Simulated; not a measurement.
# What other settings do to the phonons of CeC2 (I4/mmm)

Which inputs matter for the phonons of CeC2 (I4/mmm), and which break the run?

Main program and level: unnamed code; DFT PBEsol, scalar-relativistic, plane waves, PAW.

### 1. The starting structure

The structure is tetragonal, space group I4/mmm (No. 139). Conventional cell: a = 3.702 Å, b = 3.702 Å, c = 6.247 Å, α = 90.00°, β = 90.00°, γ = 90.00°. Nearest to Ce lie 10 C at 2.47 to 2.70 Å. Nearest to C lie 1 C at 1.31 Å and 5 Ce at 2.47 to 2.70 Å. Farther neighbours are not listed.

### 2. Linear response at the zone centre

The cell comes from relaxations at this level that are not shown. The zone centre comes first: it holds the modes that light can see, as far as symmetry allows. No field response is asked, since the mesh shows no gap.

Input file input.yaml:

```yaml
crystal:
  lattice:
    - [-1.8511439244, 1.8511439244, 3.1233716128]
    - [1.8511439244, -1.8511439244, 3.1233716128]
    - [1.8511439244, 1.8511439244, -3.1233716128]
  atoms:
    - { symbol: Ce, position: [0.0, 0.0, 0.0] }
    - { symbol: C, position: [0.3948862179, 0.3948862179, 0.0] }
    - { symbol: C, position: [0.6051137821, 0.6051137821, 0.0] }
kpoints:
  mp_grid: { grid: [16, 16, 16] }
hamiltonian:
  xc: pbesol
scf:
  occupations: { method: methfessel_paxton, width: 0.2 }
output:
  eigenvalues: true
phonons:
  method: dfpt
```

Launch:

```console
$ dft run input.yaml --threads 8 --pin off --max-ram 14336MiB --backend cpu --events-out ev --progress --plain --runs-dir out
```

Numbers of over 12 decimals in the logs are rounded to 6 here.

What it wrote:

```text
band count auto-derived: 20 (N_el = 20.0; filled up to band 10; 14 by the electrons, moments and atoms)
zone centre: on kpoints.mp_grid the ground state, and the responses unless they are solved on pairs of k-points, stand on 621 of the mesh's 4096 k-points, reduced under 4 symmetry operations, with k and −k counted as one. Each operation leaves every solved displacement unchanged or reverses it
Engine: dft, aarch64-unknown-linux-gnu
Pseudopotentials: kind: paw
Pseudopotential: Ce, paw, valence charge 12, recommended cutoff 420 eV (normal), Ce.paw
Pseudopotential: C, paw, valence charge 4, recommended cutoff 420 eV (normal), C.paw
Functional definition: PBEsol
  exchange = pbesol_x
  correlation = pbesol_c
Crystal: 3 atoms, lattice volume = 42.812 Å³
Basis set: ecut = 420 eV, 831 PW (Γ), exchange–correlation on 60×60×60 points (8 copies of the dense FFT grid, shifted against one another)
Bands: 20, of which v1, the nominal top of the filled ones, is band 10 counted from 1 (9 counted from 0)
Symmetry: 16 space group operations
k-points: 621 of 4096 (irreducible under 4 space group operations, time reversal used)
Non-local potential: Ce, projectors of the file, l = 0: 3, l = 1: 2, l = 2: 2, l = 3: 3
Non-local potential: C, projectors of the file, l = 0: 2, l = 1: 2, l = 2: 1
PAW form: soft (Blöchl's): semilocal exchange-correlation on the pseudo side does not see the compensation charge
PAW frozen core: Ce, regenerated for the run's functional, and the local potential with it (the file was generated under x = pbe(κ = 0.804, μ = 0.219515), c = pbe(β = 0.066725))
PAW frozen core: C, regenerated for the run's functional, and the local potential with it (the file was generated under x = pbe(κ = 0.804, μ = 0.219515), c = pbe(β = 0.066725))
PAW one-centre angular grid: Ce, 590 points (default); XC on 64 Gauss nodes
PAW one-centre angular grid: C, 110 points (default); XC on 64 Gauss nodes
Initial density: superposition of atomic densities (chi_scale 0.1, normalization cell, long waves kept (reshape's long-wave potential 0.00 eV rms))
Initial wavefunctions: pseudopotential atomic-orbital guess
Functional: x = pbesol(κ = 0.804, μ = 0.123457), c = pbesol(β = 0.046)
SCF iter   1: F=—  HF=-6983.381153 eV  |F-HF|=—  |Δ(HF+E_count)|=         —  Δρ=2.18e-1  dr2=1.64e1  ethr=3.10e-3  ⟨swp⟩=5.1  Hψ=52526  notcnv=0
preconditioner: auto → Kerker (q_TF=auto, 2.403 Å⁻¹)  [metal: Δε(μ)=0.005 eV  Ē_g=14.185 eV  σ=0.200 eV  W_gap=0.02  n_scr=14 (ndim 8)  ℏωp=24.1 eV  f_vac=0.002  D(μ)=1.22/eV (n_scr^D=10)]
SCF iter   2: F=—  HF=-6978.739567 eV  |F-HF|=—  |Δ(HF+E_count)|=    4.64e0  S|Δr|=    0.00e0  Δρ=6.43e-2  dr2=5.16e-1  ethr=3.10e-3  ⟨swp⟩=4.0  Hψ=37773  notcnv=0  defer=1424
SCF iter   3: F=—  HF=-6978.601770 eV  |F-HF|=—  |Δ(HF+E_count)|=   1.38e-1  S|Δr|=    0.00e0  Δρ=3.52e-2  dr2=1.65e-1  ethr=2.58e-3  ⟨swp⟩=3.5  Hψ=25956  notcnv=0  defer=653
SCF iter   4: F=—  HF=-6978.590545 eV  |F-HF|=—  |Δ(HF+E_count)|=   1.12e-2  S|Δr|=    0.00e0  Δρ=1.19e-2  dr2=6.33e-2  ethr=8.26e-4  ⟨swp⟩=2.7  Hψ=23779  notcnv=0  defer=653
SCF iter   5: F=—  HF=-6978.592805 eV  |F-HF|=—  |Δ(HF+E_count)|=   2.26e-3  S|Δr|=    0.00e0  Δρ=1.32e-2  dr2=7.72e-2  ethr=3.17e-4  ⟨swp⟩=2.5  Hψ=25274  notcnv=0  defer=370
SCF iter   6: F=—  HF=-6978.583997 eV  |F-HF|=—  |Δ(HF+E_count)|=   8.81e-3  S|Δr|=    0.00e0  Δρ=4.40e-3  dr2=8.10e-3  ethr=3.17e-4  ⟨swp⟩=2.1  Hψ=17011  notcnv=0  defer=281
SCF iter   7: F=—  HF=-6978.583007 eV  |F-HF|=—  |Δ(HF+E_count)|=   9.89e-4  S|Δr|=    0.00e0  Δρ=2.55e-4  dr2=3.12e-5  ethr=4.05e-5  ⟨swp⟩=1.0  Hψ=12397  notcnv=0  defer=260
SCF iter   8: F=—  HF=-6978.583023 eV  |F-HF|=—  |Δ(HF+E_count)|=   1.56e-5  S|Δr|=    0.00e0  Δρ=4.40e-4  dr2=8.53e-5  ethr=1.56e-7  ⟨swp⟩=2.1  Hψ=18733  notcnv=0  defer=239
SCF iter   9: F=—  HF=-6978.583014 eV  |F-HF|=—  |Δ(HF+E_count)|=   9.07e-6  S|Δr|=    0.00e0  Δρ=1.78e-4  dr2=1.45e-5  ethr=1.56e-7  ⟨swp⟩=1.0  Hψ=12141  notcnv=0  defer=239
SCF iter  10: F=—  HF=-6978.583012 eV  |F-HF|=—  |Δ(HF+E_count)|=   1.89e-6  S|Δr|=    0.00e0  Δρ=1.71e-5  dr2=1.61e-7  ethr=7.23e-8  ⟨swp⟩=1.0  Hψ=12141  notcnv=0  defer=239
SCF iter  11: F=—  HF=-6978.583011 eV  |F-HF|=—  |Δ(HF+E_count)|=   4.14e-7  S|Δr|=    0.00e0  Δρ=4.81e-6  dr2=1.35e-8  ethr=8.04e-10  ⟨swp⟩=1.9  Hψ=14896  notcnv=0  defer=239
SCF iter  12: F=—  HF=-6978.583011 eV  |F-HF|=—  |Δ(HF+E_count)|=   1.81e-9  S|Δr|=    0.00e0  Δρ=1.26e-6  dr2=4.40e-10  ethr=6.74e-11  ⟨swp⟩=1.8  Hψ=14687  notcnv=0  defer=239
SCF iter  13: F=—  HF=-6978.583011 eV  |F-HF|=—  |Δ(HF+E_count)|=  1.20e-10  S|Δr|=    0.00e0  Δρ=1.95e-7  dr2=2.38e-11  ethr=2.20e-12  ⟨swp⟩=2.4  Hψ=18638  notcnv=0  defer=239
SCF iter  14: F=-6978.583011 eV  HF=-6978.583011 eV  |F-HF|=9.09e-13  |Δ(HF+E_count)|=  3.64e-12  S|Δr|=    0.00e0  Δρ=4.54e-8  dr2=4.49e-13  ethr=1.00e-12  ⟨swp⟩=7.2  Hψ=52084  notcnv=0
SCF 1 converged in 14 iterations: F = -6978.583011 eV  dr2 = 4.49e-13
  greatest PAW one-centre occupation: 0.982 electrons in one spin orbital (limit 2), on the Ce atom at site 0 (counted from 0), in its partial waves of l = 0
DFPT response loops at Γ: preconditioner auto → Kerker (q_TF=auto, 2.403 Å⁻¹) (partly filled bands, converged f_vac=0.003); β = 1.00, the filter's whole step (`scf.mixing.beta` (0.50) is not read by the response loops under this deck's `scf.mixing.preconditioner`; to damp them name `kerker` or `kerker_dos`, under which they read `scf.mixing.beta`, and type it under 1.00, their step now; both keys bind the ground state too); Broyden in place of MSR1
SCF converged after 14 iterations
Stability not checked: this state was not tested for a lower state beside it, because cold or Methfessel-Paxton smearing, or corrected tetrahedra, fill the levels in a way that the test cannot read (fill_not_monotonic; see scf.lower_state_search)
Free energy (F): -6978.583011 eV
Harris-Foulkes:  -6978.583011 eV  (|F-HF|=9.09e-13)
Internal energy: -6978.603533 eV  (E = F + TS)
E sigma→0 (E₀):  -6978.588142 eV
Entropy (-TS):   0.020522 eV (6.841 meV/atom)
Fermi energy:    12.605800 eV
--- Per-component energies (eV) ---
  E_band       = 17.834007
  E_kinetic    = 554.146534
  E_local      = -501.570780  (includes V_loc(G=0)·N_el)
  E_nonlocal   = 4.729563
  E_hartree    = 152.733360
  E_xc         = -320.440687
  E_vxc        = -369.901700  (∫ρ·V_xc dr)
  E_paw        = -5575.058825  (= ΣΔE_a)
  E_vpaw       = 24.963657  (= ΣTr[D̂ρ^β])
  E_aug_tail   = 0.000013  (compensation charges beyond the density's cutoff)
  E_ewald      = -1293.411207
  E_core_change = 0.268497  (= ΣΔE_core)
  E_smearing   = 0.020522  (= −TS)
  E_closure    = -0.000000  (closes the sum)
  Σ components = -6978.583011   (vs F -6978.583011, Δ=0.00e0)
--- Band table (eV; the first three rows and the last of 621) ---
  k-point 0: bands = [... 6 lower, 7.8532, 9.6105, 9.6105, 12.2476, 12.2476, 12.8447, 13.1170, 13.2995, ... 6 higher]
  k-point 1: bands = [... 6 lower, 7.8066, 9.3317, 9.5941, 12.0368, 12.3760, 12.9530, 13.0217, 13.3212, ... 6 higher]
  k-point 2: bands = [... 6 lower, 7.7039, 8.7715, 9.5685, 11.6168, 12.6345, 12.9482, 13.0986, 13.2438, ... 6 higher]
  k-point 620: bands = [... 6 lower, 9.4446, 9.4446, 10.1542, 11.7072, 13.1511, 13.1657, 13.2045, 13.2400, ... 6 higher]
--- Phonons (Γ-DFPT): 4 representative perturbations + reference, on 621 of 4096 k-points (Σ response iterations 19) ---
  k mesh reduced under 4 symmetry operations, with k and −k counted as one. Each operation leaves every solved displacement unchanged or reverses it
  ASR residual: 2.357e-4 → 0.000e0 eV/Å²; symmetrization residual: 6.619e-6 eV/Å²
  ASR residual per site (eV/Å²): 2.36e-4 1.36e-5 1.36e-5
  Γ frequencies (cm⁻¹): 0.00 0.00 0.00 334.34 334.34 337.77 337.77 391.73 1532.49
  non-analytic LO–TO correction: not included (Born effective charges unavailable; polar crystals: no LO–TO splitting at Γ)
```

The job ended after 44 s (8 threads of Arm Neoverse V2, shared host; peak memory 1.8 GiB; 5.1 min of CPU time).

The column dr2 measures how far the density is from self-consistency, as an energy; F and HF (Harris–Foulkes) agree once it is small.

This run has no spin polarisation, although Ce can carry a moment.

This step gave:

- volume per atom: 14.27 Å³
- gap on the k-mesh: 0 eV
- sum-rule residual before enforcement: 2.36e-4 eV/Å²
- point group: 4/mmm
- highest optical mode at the zone centre (no LO-TO term): 1532 cm⁻¹
- lowest optical zone-centre mode: 334.3 cm⁻¹

Patterns of degenerate modes are one choice out of their space. The modes at Γ (shares of kinetic energy by element, %):

| mode | frequency (cm⁻¹) | symmetry | Ce % | C % |
| --- | --- | --- | --- | --- |
| 1 | 0.0 | acoustic | 85 | 15 |
| 2 | 0.0 | acoustic | 85 | 15 |
| 3 | 0.0 | acoustic | 85 | 15 |
| 4 | 334.3 | Eg | 0 | 100 |
| 5 | 334.3 | Eg | 0 | 100 |
| 6 | 337.8 | Eu | 15 | 85 |
| 7 | 337.8 | Eu | 15 | 85 |
| 8 | 391.7 | A2u | 15 | 85 |
| 9 | 1532.5 | A1g | 0 | 100 |

Displacements in mode 4 (334.3 cm⁻¹), the largest set to 1:
```
Ce1  0.00  0.00  0.00
C2   0.13  1.00  0.00
C3  -0.13 -1.00  0.00
```

Displacements in mode 6 (337.8 cm⁻¹), the largest set to 1:
```
Ce1  0.00 -0.17  0.00
C2   0.00  1.00  0.00
C3   0.00  1.00  0.00
```

Before it was imposed, the acoustic sum rule was missed by 2.4e-4 eV/Å². Small misses are needed for a sound result but don't prove that mesh and cutoff are converged. The lowest optical mode is real, 334 cm⁻¹.

### 3. Phonons on a q mesh

Stability and thermal properties need the whole zone. Linear response on a 4×4×4 q mesh gives force constants as far as a supercell of that size would.

input.yaml, as its differences from that of step 2:

```diff
@@ -19 +19,10 @@
   method: dfpt
+  qmesh: [4, 4, 4]
+  temperatures: { t_max: 1000, t_step: 50 }
+  qpath:
+    path:
+      - [[0.0, 0.0, 0.0], [0.0, 0.0, 0.5], [0.25, 0.25, 0.25], [0.0, 0.5, 0.0], [0.0, 0.0, 0.0], [0.5, 0.5, -0.5], [0.33781588, 0.66218412, -0.33781588]]
+      - [[-0.33781588, 0.33781588, 0.33781588], [0.0, 0.0, 0.0]]
+      - [[0.0, 0.0, 0.5], [-0.17563176, 0.17563176, 0.5]]
+      - [[0.5, 0.5, -0.17563176], [0.5, 0.5, -0.5]]
+    npoints: 10
```

What it wrote:

```text
Warning: phonons: the dynamical matrix that this run interpolates holds no multipole term above the dipole-dipole one, and a site of this crystal is no centre of inversion, so its interpolated transverse optical and acoustic branches and sound speeds can stay off near Gamma, and the density of states and the thermodynamics with them. What a run solves at a wave vector of phonons.qpoints, Gamma apart, where the deck admits one, is free of this, and under fd what a larger phonons.supercell samples
[...]
Crystal: 3 atoms, lattice volume = 42.812 Å³
Basis set: ecut = 420 eV, 831 PW (Γ), exchange–correlation on 60×60×60 points (8 copies of the dense FFT grid, shifted against one another)
Bands: 20, of which v1, the nominal top of the filled ones, is band 10 counted from 1 (9 counted from 0)
Symmetry: 16 space group operations
k-points: 349 of 4096
[...]
SCF iter   1: F=—  HF=-6983.381156 eV  |F-HF|=—  |Δ(HF+E_count)|=         —  Δρ=2.18e-1  dr2=1.64e1  ethr=3.10e-3  ⟨swp⟩=5.1  Hψ=29524  notcnv=0
[...]
SCF iter  14: F=-6978.583011 eV  HF=-6978.583011 eV  |F-HF|=1.82e-12  |Δ(HF+E_count)|=  1.82e-12  S|Δr|=    0.00e0  Δρ=4.48e-8  dr2=4.58e-13  ethr=1.00e-12  ⟨swp⟩=7.3  Hψ=29233  notcnv=0
SCF 1 converged in 14 iterations: F = -6978.583011 eV  dr2 = 4.58e-13
[...]
iter 1 solved again at ethr=1.16e-8 eV; its pass at ethr=3.10e-3 eV (dr2=2.32e-6 eV) is discarded
SCF iter   1: F=—  HF=-6978.583011 eV  |F-HF|=—  |Δ(HF+E_count)|=         —  Δρ=4.20e-7  dr2=3.60e-11  ethr=1.16e-8  ⟨swp⟩=3.6  Hψ=54878  notcnv=0
eigensolver tolerance schedule: the retry pair's looser diagonalisation over-reported the residual by 64542.91 of it (diagonalisation noise at 0.32 of the residual, at the tolerance the schedule requests for it); recorded, not acted on — ethr = c·dr2/N_el stays at c = 1.0e-1
[...]
SCF iter   2: F=-6978.583011 eV  HF=-6978.583011 eV  |F-HF|=7.28e-12  |Δ(HF+E_count)|=   4.42e-9  S|Δr|=    0.00e0  Δρ=1.57e-7  dr2=4.74e-12  ethr=1.00e-12  ⟨swp⟩=3.8  Hψ=31819  notcnv=0
SCF 2 converged in 2 iterations: F = -6978.583011 eV  dr2 = 4.74e-12
phonons: the bands overlap, so this run is a metal and interpolates without the dipole-dipole term. If the crystal is really an insulator or semiconductor, its LO-TO splitting is missing
NSCF: frozen V_eff on 349 k-points
[...]
DFPT response loops at q = (0, 0, 0) (fractional): preconditioner auto → Kerker (q_TF=auto, 2.403 Å⁻¹) (partly filled bands, converged f_vac=0.003); β = 1.00, the filter's whole step (`scf.mixing.beta` (0.50) is not read by the response loops under this deck's `scf.mixing.preconditioner`; to damp them name `kerker` or `kerker_dos`, under which they read `scf.mixing.beta`, and type it under 1.00, their step now; both keys bind the ground state too); Broyden in place of MSR1
[...]
SCF converged after 14 iterations
[...]
Free energy (F): -6978.583011 eV
[...]
Internal energy: -6978.603533 eV  (E = F + TS)
E sigma→0 (E₀):  -6978.588142 eV
Entropy (-TS):   0.020522 eV (6.841 meV/atom)
Fermi energy:    12.605800 eV
[...]
--- Band table (eV; the first three rows and the last of 349) ---
  k-point 0: bands = [... 6 lower, 7.8532, 9.6105, 9.6105, 12.2476, 12.2476, 12.8447, 13.1170, 13.2995, ... 6 higher]
  k-point 1: bands = [... 6 lower, 7.8066, 9.3317, 9.5941, 12.0368, 12.3760, 12.9530, 13.0217, 13.3212, ... 6 higher]
  k-point 2: bands = [... 6 lower, 7.7039, 8.7715, 9.5685, 11.6168, 12.6345, 12.9482, 13.0986, 13.2438, ... 6 higher]
  k-point 348: bands = [... 6 lower, 9.4446, 9.4446, 10.1542, 11.7072, 13.1511, 13.1657, 13.2045, 13.2400, ... 6 higher]
--- Phonons (Γ-DFPT): 4 representative perturbations + reference (Σ response iterations 19) ---
  ASR residual: 1.127e-5 → 0.000e0 eV/Å²; symmetrization residual: 4.316e-7 eV/Å²
  ASR residual per site (eV/Å²): 1.10e-5 1.13e-5 1.13e-5
  Γ frequencies (cm⁻¹): 0.00 0.00 0.00 334.34 334.34 337.77 337.77 391.73 1532.49
--- Phonons (arbitrary-q DFPT): 13 irreducible q on the 4×4×4 mesh ---
  q = [0.0000, 0.0000, 0.0000] (star 1, of the zone-centre solve; hermiticity 1.58e-8, symmetrization 1.28e-14): -0.00 -0.00 0.00 334.34 334.34 337.77 337.77 391.73 1532.49
  q = [0.0000, 0.0000, 0.2500] (star 4, 4 solved perturbations in 6672 linear systems a pass and spin channel, the states on 2176 of 4096 k-point pairs; hermiticity 3.37e-8, symmetrization 5.03e-14): 49.19 67.06 115.23 323.47 327.11 360.12 372.26 375.84 1513.69
[...]
q = [0.0000, 0.2500, 0.0000] (star 8, 6 solved perturbations on 2176 of 4096 k-point pairs; hermiticity 3.29e-8, symmetrization 2.16e-15): 71.26 98.90 102.57 327.54 335.58 346.29 351.90 391.72 1511.51
[...]
sum rule: each row above includes the acoustic sum rule's correction from the zone centre's row sums; it moved no ω² by more than (0.51 cm⁻¹)²
  mesh force constants: q→R imaginary residual 5.51e-19; ASR residual 1.127e-5 → 0.000e0 eV/Å²; symmetrization residual 2.132e-14 eV/Å²
  interpolated dispersion: 94 rows × 9 modes
  density of states and harmonic sums: on the 20×20×24 q-mesh, interpolated from the force constants of a 4×4×4 supercell (no non-analytic term)
  largest difference from the sums on the solved wave vectors: F 1.30e-2 eV, S 1.67e-5 and C_V 3.78e-6 eV/K
  zero-point energy: 0.221046 eV/cell   skipped modes (ω ≤ 0): 13, of them read as no rigid motion or as one in doubt: 10 (2.708e-3 modes/cell left out, lowest -8.21 cm⁻¹)   left out of the sums: 3.36e-4 of the cell's modes: C_V's classical limit lies that fraction below 3 k_B per atom; for a crystal, a wire or a layer, F and S can be off by more, and a phonons.interpolated_qmesh denser along its periods is the remedy for the sampling
```

Wall time 25 min (8 threads); peak memory 8.1 GiB; 3.1 h of CPU time.

This step gave:

```
sum-rule residual before enforcement                    : 1.13e-5 eV/Å²
lowest frequency on the path                            : -8.784 cm⁻¹
highest frequency on the path or at a solved wavevector : 1532 cm⁻¹
lowest mode on the q mesh (acoustic modes at Γ apart)   : 38.89 cm⁻¹
```

Frequencies (cm⁻¹) solved at each irreducible wavevector; negative means imaginary. Frequencies by wavevector, by row:

| q in reciprocal lattice units | star | mode 1 | mode 2 | mode 3 | mode 4 | mode 5 | mode 6 | mode 7 | mode 8 | mode 9 |
| --- | --- | --- | --- | --- | --- | --- | --- | --- | --- | --- |
| 0 0 0 | 1 | 0 | 0 | 0 | 334.3 | 334.3 | 337.8 | 337.8 | 391.7 | 1532 |
| 0 0 0.25 | 4 | 49.2 | 67.1 | 115.2 | 323.5 | 327.1 | 360.1 | 372.3 | 375.8 | 1514 |
| 0 0 -0.5 | 2 | 90.6 | 113.9 | 146 | 317 | 342.2 | 355.1 | 355.3 | 397.6 | 1472 |
| 0 0.25 0 | 8 | 71.3 | 98.9 | 102.6 | 327.5 | 335.6 | 346.3 | 351.9 | 391.7 | 1512 |
| 0 0.25 0.25 | 16 | 113.6 | 115.8 | 132.4 | 323.4 | 329.4 | 365.6 | 370.7 | 392.9 | 1480 |
| 0 -0.5 0 | 4 | 93.6 | 113.6 | 149.2 | 329.8 | 345.6 | 347.7 | 364.5 | 403.4 | 1477 |
| 0 -0.5 0.25 | 8 | 78.6 | 106.6 | 144.6 | 315.1 | 340.9 | 368.7 | 377 | 400 | 1483 |
| 0.25 0.25 0.25 | 2 | 122.7 | 122.7 | 137.4 | 315.9 | 315.9 | 400.5 | 407.6 | 407.6 | 1476 |
| 0.25 0.25 -0.25 | 2 | 38.9 | 38.9 | 147.7 | 319.1 | 319.1 | 371.9 | 371.9 | 398.1 | 1496 |
| 0.25 -0.5 -0.5 | 8 | 92.1 | 102.1 | 143.5 | 319.1 | 319.3 | 347.3 | 354.2 | 377.4 | 1460 |
| 0.25 -0.25 0.25 | 4 | 78 | 100.9 | 128.9 | 313.5 | 322.8 | 342.9 | 358.8 | 376.2 | 1489 |
| 0.25 -0.25 -0.5 | 4 | 112.7 | 117 | 117.6 | 309.5 | 323.5 | 329.3 | 346.1 | 375.6 | 1460 |
| -0.5 -0.5 -0.5 | 1 | 90.7 | 90.7 | 135.6 | 316.9 | 316.9 | 341.5 | 342.5 | 342.5 | 1455 |

Symmetry leaves 13 wavevectors to solve. The lowest mode among them, the acoustic zeros apart, lies at q = (0.25, 0.25, -0.25) and is real, 38.9 cm⁻¹. Between them the interpolated path dips to 9i cm⁻¹.

(Part 1 of 2 ends here.)

[Logs are printed without paths, hosts, clocks, repeated set-up lines and the standing remarks that a program may print on its own settings, such as how far it seeks lower states.]

[Hosts, paths, dates, database ids (printed as entryN), source tags and the programs' standing remarks are cut or masked in the printed files.]
